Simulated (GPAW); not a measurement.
**Near-edge structure at the O K edge of ZrO2 (P4_2/nmc)**

How does the O K edge of ZrO2 (P4_2/nmc) move when the bonds are compressed or stretched?

Program: GPAW 26.7.0. Level of theory: X-ray absorption from dipole matrix elements to empty bands, plane-wave PAW PBE. Results are calculated unless marked as measured.

### Step 1. Starting point

The structure is tetragonal, space group P4_2/nmc (No. 137). The conventional cell has a = 3.596 Å, b = 3.596 Å, c = 5.177 Å, α = 90.00°, β = 90.00°, γ = 90.00°. Nearest to Zr lie 8 O at 2.08 to 2.37 Å. O has 4 Zr at 2.08 to 2.37 Å nearest. Farther neighbours and most contacts between anions are not listed.

Structure file:

```cif
data_structure
_symmetry_space_group_name_H-M 'P4_2/nmc:1'
_symmetry_Int_Tables_number 137
_cell_length_a 3.5961
_cell_length_b 3.5961
_cell_length_c 5.1770
_cell_angle_alpha 90.000
_cell_angle_beta 90.000
_cell_angle_gamma 90.000
_cell_volume 66.95
loop_
_atom_site_label
_atom_site_type_symbol
_atom_site_symmetry_multiplicity
_atom_site_Wyckoff_symbol
_atom_site_fract_x
_atom_site_fract_y
_atom_site_fract_z
_atom_site_occupancy
Zr1 Zr 2 a 0.50000 0.50000 0.50000 1
O1 O 4 d 0.50000 0.00000 0.79700 1
```

### Step 2. Ground state of the crystal

A plain self-consistent run shows whether there is a gap, which decides the set-up of the core-hole run.

scf.py

```python
import numpy as np
from ase import Atoms
from ase.parallel import parprint, paropen
from gpaw import GPAW, PW, FermiDirac, Mixer, MixerDif, setup_paths
from gpaw.test import gen
setup_paths.insert(0, '.')
gen('O', name='nch1s', xcname='PBE', corehole=(1, 0, 0), write_xml=True)
from gpaw.mpi import world
world.barrier()

atoms = Atoms('Zr2O4',
    cell=[[3.5961, 0, 0],
     [0, 3.5961, 0],
     [0, 0, 5.177]],
    scaled_positions=[[0.5, 0.5, 0.5],
     [0, 0, 0],
     [0.5, 0, 0.797],
     [0.5, 0, 0.297],
     [0, 0.5, 0.703],
     [0, 0.5, 0.203]],
    pbc=True)
atoms.calc = calc = GPAW(legacy_gpaw=True, mode=PW(500, force_complex_dtype=True), xc='PBE', setups={2: 'nch1s'},
    kpts={'size': (7, 7, 5), 'gamma': True}, occupations=FermiDirac(0.05),
    charge=0, mixer=Mixer(0.1, 5, 50), maxiter=150,
    convergence={'density': 0.0001, 'eigenstates': 1e-6}, txt='scf.txt')
energy = atoms.get_potential_energy() + calc.get_reference_energy()
ef = calc.get_fermi_level()
out = dict(energy=energy, fermi=ef, forces=atoms.get_forces().tolist())
parprint(f'all-electron energy {energy:.4f} eV, Fermi level {ef:.4f} eV')
ev = np.array([[calc.get_eigenvalues(k, s) for k in range(len(calc.get_ibz_k_points()))] for s in range(calc.get_number_of_spins())])
out['homo'], out['lumo'], out['counts'] = ev[ev < ef].max(), ev[ev > ef].min(), sorted(set((ev < ef).sum((0, 2)).tolist()))
out['filled'] = (ev[:, 0] < ef).sum(1).tolist()
import json
with paropen('out.json', 'w') as f:
    json.dump(out, f)
```

Launch:

```sh
OMP_NUM_THREADS=1 mpirun -n 4 gpaw python scf.py
```

Numbers of over 12 decimals in the logs are rounded to 6 here.

Log:

```text
Input parameters:
  convergence: {density: 0.0001,
                eigenstates: 1e-06}
  kpts: {gamma: True,
         size: (7, 7, 5)}
  maxiter: 150
  mixer: {backend: pulay,
          beta: 0.1,
          method: separate,
          nmaxold: 5,
          weight: 50}
  mode: {ecut: 500.0,
         force_complex_dtype: True,
         name: pw}
  occupations: {fixmagmom: False,
                name: fermi-dirac,
                width: 0.05}
  setups: {2: nch1s}
  xc: PBE

Initialize ...

[... PAW data sets ...]

Reference energy: -203950.551789  # eV

Spin-paired calculation

[... convergence settings ...]
Symmetries present (total): 4
  [... symmetry matrices ...]

245 k-points: 7 x 7 x 5 Monkhorst-Pack grid
48 k-points in the irreducible part of the Brillouin zone
       k-points in crystal coordinates                weights
   0:     0.00000000    0.00000000    0.00000000          1/245
   1:     0.00000000    0.00000000    0.20000000          2/245
   2:     0.00000000    0.00000000    0.40000000          2/245
   3:     0.00000000    0.14285714    0.00000000          2/245
   4:     0.00000000    0.14285714    0.20000000          4/245
   5:     0.00000000    0.14285714    0.40000000          4/245
   6:     0.00000000    0.28571429    0.00000000          2/245
   7:     0.00000000    0.28571429    0.20000000          4/245
   8:     0.00000000    0.28571429    0.40000000          4/245
   9:     0.00000000    0.42857143    0.00000000          2/245
          ...
  47:     0.42857143    0.42857143    0.40000000          8/245

Wave functions: Plane wave expansion
  Cutoff energy: 500.000 eV
  Number of coefficients (min, max): 1670, 1731
  Pulay-stress correction: 0.000000 eV/Ang^3 (de/decut=0.000000)
  Using FFTW library
  Wavefunction extrapolation:
    Improved wavefunction reuse through dual PAW basis

Occupation numbers: Fermi-Dirac:
  width: 0.0500  # eV

Eigensolver
   Davidson(niter=2)

Densities:
  Coarse grid: 20*20*27 grid
  Fine grid: 40*40*54 grid
  Total Charge: 0.000000

Density mixing:
  Method: separate
  Backend: pulay
  Linear mixing parameter: 0.1
  old densities: 5
  Width of damping distribution: 1.1
  Damping of long wavelength oscillations: 50

[... Hamiltonian set-up ...]
Number of atoms: 6
Number of atomic orbitals: 42
Number of bands in calculation: 33
Number of valence electrons: 48
Bands to converge: occupied

... initialized

Initializing position-dependent things.

Density initialized from atomic densities
Creating initial wave functions:
  33 bands from LCAO basis set

Positions:
   0 Zr     1.798050    1.798050    2.588500    ( 0.0000,  0.0000,  0.0000)
   1 Zr     0.000000    0.000000    0.000000    ( 0.0000,  0.0000,  0.0000)
   2 O      1.798050    0.000000    4.126069    ( 0.0000,  0.0000,  0.0000)
   3 O      1.798050    0.000000    1.537569    ( 0.0000,  0.0000,  0.0000)
   4 O      0.000000    1.798050    3.639431    ( 0.0000,  0.0000,  0.0000)
   5 O      0.000000    1.798050    1.050931    ( 0.0000,  0.0000,  0.0000)

Unit cell:
           periodic     x           y           z      points  spacing
  1. axis:    yes    3.596100    0.000000    0.000000    20     0.1798
  2. axis:    yes    0.000000    3.596100    0.000000    20     0.1798
  3. axis:    yes    0.000000    0.000000    5.177000    27     0.1917

  Lengths:   3.596100   3.596100   5.177000
  Angles:   90.000000  90.000000  90.000000

Effective grid spacing dv^(1/3) = 0.1837

iter:   1   -61.833602
iter:   2   -57.923395   -0.53  -0.88
iter:   3   -54.382262   -0.01  -0.99
iter:   4   -54.506883   -1.46  -1.37
iter:   5   -54.553683   -1.85  -1.41
iter:   6   -54.490354   -1.34  -1.91
iter:   7   -54.622906   -1.66  -2.22
iter:   8   -54.462175   -1.86  -1.84
iter:   9   -54.462046   -2.56  -2.50
iter:  10   -54.461532c  -2.94  -2.71
iter:  11   -54.461642c  -3.72  -3.13
iter:  12   -54.461692c  -5.14  -3.33
iter:  13   -54.461904c  -4.79  -3.27
iter:  14   -54.461703c  -4.54  -3.15
iter:  15   -54.461707c  -5.26  -4.30c
iter:  16   -54.461707c  -6.64c -4.21c

Converged after 16 iterations.

Dipole moment: (0.000000, -0.000000, -0.000002) |e|*Ang

Energy contributions relative to reference atoms: (reference = -203950.551789)

Kinetic:        +41.776984
Potential:      -47.777607
External:        +0.000000
XC:             -48.871230
Entropy (-ST):   -0.000000
Local:           +0.410145
SIC:             +0.000000
--------------------------
Free energy:    -54.461707
Extrapolated:   -54.461707

Showing only first 2 kpts
 Kpt  Band  Eigenvalues  Occupancy
  0    22      7.25358    2.00000
  0    23      7.26612    2.00000
  0    24     11.39297    0.00000
  0    25     11.91946    0.00000

  1    22      7.29257    2.00000
  1    23      7.29257    2.00000
  1    24     11.49504    0.00000
  1    25     12.06739    0.00000

Fermi level: 8.71006

Gap: 4.014 eV
Transition (v -> c):
  (s=0, k=18, n=23, [0.14, 0.29, 0.00]) -> (s=0, k=0, n=24, [0.00, 0.00, 0.00])
Direct/indirect transitions are different
Direct gap: 4.127 eV
Transition at: (s=0, k=0, n=23, [0.00, 0.00, 0.00])

Forces in eV/Ang:
  0 Zr    0.00000    0.00000    0.00000
  1 Zr    0.00000    0.00000   -0.00000
  2 O     0.00000    0.00000    0.08520
  3 O     0.00000    0.00000    0.08131
  4 O     0.00000    0.00000   -0.08131
  5 O     0.00000    0.00000   -0.08520
Scalar-relativistic atomic PBE calculation for O (Oxygen, Z=8)
Core hole in 1s state (1s occupation: 2.0)
300 radial gridpoints.
|------------------------------------------------|
|------------------------------------------------|
[... the atom generator's iteration count ...]

Energy contributions:
-------------------------
Kinetic:      +74.889487
XC:            -8.275248
Potential:   -141.614183
-------------------------
Total:        -74.999944

state      eigenvalue         ekin         rmax
-----------------------------------------------
1s^2.0 :   -18.913699    29.145489        0.129
2s^2.0 :    -0.880545     3.220963        0.871
2p^4.0 :    -0.331818     2.539146        0.819
-----------------------------------------------
(units: Bohr and Hartree)

Generating PAW setup
Kinetic energy of the core from tauc = 58.337696
Cutoffs:
rc(s)=1.300
rc(p)=1.130
rc(d)=1.170
rc(vbar)=1.300
rc(comp)=1.260
rc(nct)=1.300

Kinetic energy of the core states: 58.290978
Charge: 0.0
Core electrons: 2.0
Valence electrons: 6.0
Pseudo-core charge: 0.000736
Shape function alpha=6.299
Pseudo-electron charge 5.680117
state    eigenvalue         norm
--------------------------------
2s(2) :    -0.880545     1.081993
*s    :     0.119455
2p(4) :    -0.331818     0.878848
*p    :     0.668182
*d    :     0.000000
--------------------------------

Diagonalizing with gridspacing h=0.050

state   all-electron     PAW
-------------------------------
2s:      -0.880545    -0.881653
2p:      -0.331818    -0.335594
*d:                    0.049820
*f:                    0.077145
-------------------------------
all-electron energy -204005.0135 eV, Fermi level 8.7101 eV
```

Run time: 27 s. Hardware: 4 MPI ranks of Arm Neoverse N1, shared host; peak memory 0.21 GiB; 1.8 min of CPU time.

The mesh shows a gap of 4.01 eV, so the hole is first treated in a charged cell, without the excited electron.

### Step 3. Supercell without a hole, the energy reference

The photon energy needs a difference of total energies, so the cell and mesh of the coming hole run are first run without a hole.

scf.py, as its differences from that of step 2:

```diff
@@ -10,15 +10,21 @@
 
-atoms = Atoms('Zr2O4',
-    cell=[[3.5961, 0, 0],
-     [0, 3.5961, 0],
-     [0, 0, 5.177]],
-    scaled_positions=[[0.5, 0.5, 0.5],
+atoms = Atoms('Zr4O8',
+    cell=[[-3.5961, 3.5961, 0],
+     [-3.5961, -3.5961, 0],
+     [3.5961, 0, 5.177]],
+    scaled_positions=[[0.25, 0.75, 0.5],
+     [0.75, 0.25, 0.5],
      [0, 0, 0],
-     [0.5, 0, 0.797],
-     [0.5, 0, 0.297],
-     [0, 0.5, 0.703],
-     [0, 0.5, 0.203]],
+     [0.5, 0.5, 0],
+     [0.1485, 0.1485, 0.797],
+     [0.6485, 0.6485, 0.797],
+     [0.8985, 0.8985, 0.297],
+     [0.3985, 0.3985, 0.297],
+     [0.6015, 0.1015, 0.703],
+     [0.1015, 0.6015, 0.703],
+     [0.3515, 0.8515, 0.203],
+     [0.8515, 0.3515, 0.203]],
     pbc=True)
-atoms.calc = calc = GPAW(legacy_gpaw=True, mode=PW(500, force_complex_dtype=True), xc='PBE', setups={2: 'nch1s'},
-    kpts={'size': (7, 7, 5), 'gamma': True}, occupations=FermiDirac(0.05),
+atoms.calc = calc = GPAW(legacy_gpaw=True, mode=PW(500, force_complex_dtype=True), xc='PBE', setups={4: 'nch1s'},
+    kpts={'size': (4, 4, 4), 'gamma': True}, occupations=FermiDirac(0.02),
     charge=0, mixer=Mixer(0.1, 5, 50), maxiter=150,
```

Log:

```text
Input parameters:
  convergence: {density: 0.0001,
                eigenstates: 1e-06}
  kpts: {gamma: True,
         size: (4, 4, 4)}
  maxiter: 150
  mixer: {backend: pulay,
          beta: 0.1,
          method: separate,
          nmaxold: 5,
          weight: 50}
  mode: {ecut: 500.0,
         force_complex_dtype: True,
         name: pw}
  occupations: {fixmagmom: False,
                name: fermi-dirac,
[...]
2s(2) :    -0.880545     1.081993
*s    :     0.119455
2p(4) :    -0.331818     0.878848
*p    :     0.668182
*d    :     0.000000
--------------------------------

Diagonalizing with gridspacing h=0.050

state   all-electron     PAW
-------------------------------
2s:      -0.880545    -0.881653
2p:      -0.331818    -0.335594
*d:                    0.049820
*f:                    0.077145
-------------------------------
all-electron energy -408010.0297 eV, Fermi level 8.2650 eV
[key lines of the parts left out:]
Converged after 21 iterations.
Dipole moment: (0.000014, 0.000000, 0.000003) |e|*Ang
Free energy:   -108.926277
Fermi level: 8.26502
```

The job ended after 99 s (4 MPI ranks; peak memory 0.28 GiB; 6.6 min of CPU time).

Reference energy: -408010.030 eV with the cores included.

[end of part 1 of 4]

[Banner, clock and machine lines of the logs are left out without a mark of their own.]

[Logs are printed without paths, hosts, clocks, repeated set-up lines and the standing remarks that a program may print on its own settings, such as how far it seeks lower states.]

[Hosts, paths, dates, database ids (printed as entryN), source tags and the programs' standing remarks are cut or masked in the printed files.]

[Lists of maxima count a maximum above −3 eV only where it reaches 4 % of the highest in the window and stands out from its surroundings by 2 % of it (1.5 % where it reaches 55 %); shoulders and weaker maxima are passed over, and of the rest the first, up to two pre-edge ones and the few strongest are named.]
